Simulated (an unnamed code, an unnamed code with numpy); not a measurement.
# SiC (Moissanite 3C) under biaxial strain, [001] free, part 3 of 3

How do the gap, the valleys and the masses of SiC (Moissanite 3C) change in a film strained to its substrate, grown along [001]? The cell was relaxed beforehand at this level; its volume lies 0.1 % under that of the starting entry.

unnamed code; DFT r2SCAN, scalar-relativistic, plane waves, PAW; PAW set soft_1.

So far, gap on the ground-state mesh (eV): step 2 (tight relaxation) 1.71; step 12 (band edges, strain +1 %) 1.54; step 14 (band edges, strain -1.5 %) 1.56; step 16 (band edges, strain +1.5 %) 1.46; step 18 (band edges, strain -2 %) 1.51.

## (19) Cell, strain +2 %

The cell differs from the one that the last finished run ended in (a 3.070 → 3.091 Å, b 3.070 → 3.091 Å, c 3.019 → 3.142 Å, α 60.5 → 59.5°, β 60.5 → 59.5°, γ 58.9 → 61.1°).

The input, input.yaml:

```yaml
crystal:
  lattice:
    - [0.0, 2.2218979475, 2.1493587637]
    - [2.2218979475, 0.0, 2.1493587637]
    - [2.2218979475, 2.2218979475, 0.0]
  atoms:
    - { symbol: Si, position: [0.0, 0.0, 0.0] }
    - { symbol: C, position: [0.75, 0.75, 0.75] }
kpoints:
  mp_grid: { grid: [8, 8, 8] }
hamiltonian:
  xc: r2scan
  pseudopotentials: { kind: paw, paw: { folder: soft_1 } }
scf:
  occupations: { method: gaussian, width: 0.02 }
output:
  forces: true
  stress: true
  eigenvalues: true
```

The run is started by

```bash
> dft run input.yaml --threads 4 --pin off --max-ram 9216MiB --backend cpu --events-out ev --progress --plain --runs-dir out
```

Numbers of over 12 decimals in the logs are rounded to 6 here.

Output:

```text
[...]
Crystal: 2 atoms, lattice volume = 21.222 Å³
Basis set: ecut = 500 eV, 535 PW (Γ), exchange–correlation on 96×96×96 points (64 copies of the dense FFT grid, shifted against one another)
Bands: 8, of which v1, the nominal top of the filled ones, is band 4 counted from 1 (3 counted from 0)
Symmetry: 8 space group operations
[...]
k-points: 59 of 512 (time reversal used)
[...]
Free energy (F): -891.306501 eV
[...]
Internal energy: -891.306501 eV  (E = F + TS)
E sigma→0 (E₀):  -891.306501 eV
Fermi energy:    9.893320 eV
[...]
--- Stress (GPa, compression-positive) ---
       -8.615616       0.000000       0.000000
        0.000000      -8.615616       0.000000
        0.000000       0.000000       0.000047
  P = ⅓ Tr σ = -5.7437 GPa (-57.437 kbar)
--- Band table (eV; the first three rows and the last of 59) ---
[...]
[key lines of the parts left out:]
SCF converged after 7 iterations
```

Run time: 0.6 s. Hardware: 4 threads of Intel Xeon Platinum 8559C (Emerald Rapids), shared host; peak memory 0.38 GiB.

With a free strain of -1.33 %, built into this cell, the stress on the free axis is gone.

## (20) Band edges, strain +2 %

input.yaml, the sections that differ from step 19:

```yaml
scf:
  occupations: { method: gaussian, width: 0.01 }
  n_extra_bands: 8
output:
  eigenvalues: true
  eigenstates:
    kpoints:
      - [0.0, 0.5, 0.5]
      - [0.0, 0.502829008, 0.502829008]
      - [0.002829008, 0.5, 0.502829008]
      - [0.002736649, 0.502736649, 0.5]
      - [0.002000411, 0.502000411, 0.504000822]
      - [-0.002000411, 0.502000411, 0.5]
      - [0.001935103, 0.503935514, 0.502000411]
      - [-0.001935103, 0.500065308, 0.502000411]
      [... 151 more points cut here ...]
checkpoint:
  read: start.run
  write: ck
  compress: false
  write_wavefunctions: false
  write_every: 100000
# crystal, kpoints, hamiltonian: as in step 19
```

Output:

```text
[...]
Crystal: 2 atoms, lattice volume = 21.222 Å³
Basis set: ecut = 500 eV, 535 PW (Γ), exchange–correlation on 96×96×96 points (64 copies of the dense FFT grid, shifted against one another)
Bands: 12, of which v1, the nominal top of the filled ones, is band 4 counted from 1 (3 counted from 0)
Symmetry: 8 space group operations
[...]
k-points: 59 of 512 (time reversal used)
[...]
Fermi energy:    9.893325 eV
[...]
--- Band table (eV; the first three rows and the last of 59) ---
  k-point 0: bands = [-6.9324, 8.9819, 8.9819, 9.2025, 15.5171, 16.6464, 16.7491, 16.7491, ... 4 higher]
  k-point 1: bands = [-6.6232, 7.5111, 8.7484, 8.9468, 15.8066, 17.0140, 17.0857, 17.3379, ... 4 higher]
  k-point 2: bands = [-5.7221, 4.6249, 8.2761, 8.5657, 15.3096, 17.2127, 17.5003, 18.9750, ... 4 higher]
  k-point 58: bands = [-1.7937, 1.3562, 5.5253, 5.5253, 10.5841, 13.3805, 23.7331, 23.7331, ... 4 higher]
[key lines of the parts left out:]
SCF converged after 2 iterations
Free energy (F): -891.306501 eV
```

Elapsed: 1.1 s, on 4 threads; peak memory 0.38 GiB.

Principal masses from central differences at 0.008 and 0.03 1/Å; none where several bands meet, where no mass tensor could be fitted or where the gap at the point is too small for a parabola. Band extrema:

```csv
band,point,k1,k2,k3,valleys in the zone,degeneracy,E - E_VBM (eV),direct gap there (eV),m1 (m_e),m2 (m_e),m3 (m_e),DOS mass of one valley (m_e),conductivity mass (m_e),non-parabolicity (1/eV)
conduction,X,0,0.5,0.5,2,1,1.688,4.976,0.218,0.23,0.669,0.322,0.288,-
conduction,X,0.5,0.5,0,1,1,1.382,5.059,0.236,0.236,0.614,0.324,0.297,-
valence,Γ,0,0,0,1,1,0,6.314,0.348,0.554,0.554,0.475,0.463,-
```

The gap is 1.382 eV, -329 meV against the first member of the series.

## (21) The series

This step: DFT r2SCAN, scalar-relativistic, plane waves, PAW; PAW set soft_1 (unnamed code with numpy post-processing).

In-plane strain imposed, axis 001 free. Series, by row:

```csv
imposed strain,strain of the first free axis,strain of the second free axis,pressure (GPa),volume (Å³/atom),gap (eV),VBM,CBM,electron conductivity mass (m_e),hole conductivity mass (m_e),next valence level below the top (eV),next conduction valley above the bottom (eV)
-0.02,0.0127,-,6.59,10.05,1.509,Γ,"X (0,0.5,0.5)",0.288,0.533,-,0.3172
-0.015,0.00956,-,4.86,10.12,1.56,Γ,"X (0,0.5,0.5)",0.288,0.566,-,0.2367
-0.01,0.00641,-,3.18,10.2,1.61,Γ,"X (0,0.5,0.5)",0.288,0.618,0.1197,0.1572
-0.005,0.00322,-,1.56,10.27,1.661,Γ,"X (0,0.5,0.5)",0.288,0.673,0.059,0.0783
0,0,-,0,10.34,1.71,Γ,"X (0,-0.5,-0.5)",0.288,0.527,-,-
0.005,-0.00327,-,-1.51,10.41,1.625,Γ,"X (0.5,0.5,0)",0.29,-,0.0575,0.0777
0.01,-0.00657,-,-2.97,10.47,1.542,Γ,"X (0.5,0.5,0)",0.292,0.469,0.1132,0.1546
0.015,-0.00988,-,-4.39,10.54,1.461,Γ,"X (0.5,0.5,0)",0.295,0.466,-,0.2306
0.02,-0.0133,-,-5.74,10.61,1.382,Γ,"X (0.5,0.5,0)",0.297,0.463,-,0.3066
```

## (22) Outcome

| Item | Value |
| --- | --- |
| strain -2 % | gap 1.509 eV, electron conductivity mass 0.288 mₑ |
| strain -1.5 % | gap 1.560 eV, electron conductivity mass 0.288 mₑ |
| strain -1 % | gap 1.610 eV, electron conductivity mass 0.288 mₑ |
| strain -0.5 % | gap 1.661 eV, electron conductivity mass 0.288 mₑ |
| strain +0 % | gap 1.710 eV, electron conductivity mass 0.288 mₑ |
| strain +0.5 % | gap 1.625 eV, electron conductivity mass 0.29 mₑ |
| strain +1 % | gap 1.542 eV, electron conductivity mass 0.292 mₑ |
| strain +1.5 % | gap 1.461 eV, electron conductivity mass 0.295 mₑ |
| strain +2 % | gap 1.382 eV, electron conductivity mass 0.297 mₑ |

Under compression the gap changes by -101 meV for each per cent of compression (line through 5 points, worst residual 0 meV). Under tension the gap changes by -164 meV for each per cent of tension (line through 5 points, worst residual 2 meV). At small strain the free axis responds with -0.65 times the imposed strain, which is −2C12/C11 in a cubic crystal. The strain splits the valence top: the next level lies 120 meV below it at -1 % and 113 meV below it at +1 %. Without spin–orbit coupling, spacings that are not well above its splitting, and the hole masses, are not those of the real crystal. The structure type is kept, and no dislocations or phase changes relieve the strain. Valleys keep the names that they have in the unstrained crystal. The electron mass in the table averages three directions; which valleys are lowest decides the masses in and across the plane. Masses in the series are curvatures where the edge is a single band and thermal averages where it is degenerate or crowded, so they are not all alike in kind. Semilocal functionals usually give gaps that are too small, and light masses that are too light along with them. Principal masses come from a fit over all directions and scatter against single directions by up to about 15 % where the bands are not parabolic. The PAW files were made for PBE, whichever functional acts on the valence electrons.

[Launcher and loader lines and one remark on files are left out of these logs.]

[Logs are printed without paths, hosts, clocks, repeated set-up lines and the standing remarks that a program may print on its own settings, such as how far it seeks lower states.]

[Hosts, paths, dates, database ids (printed as entryN), source tags and the programs' standing remarks are cut or masked in the printed files.]
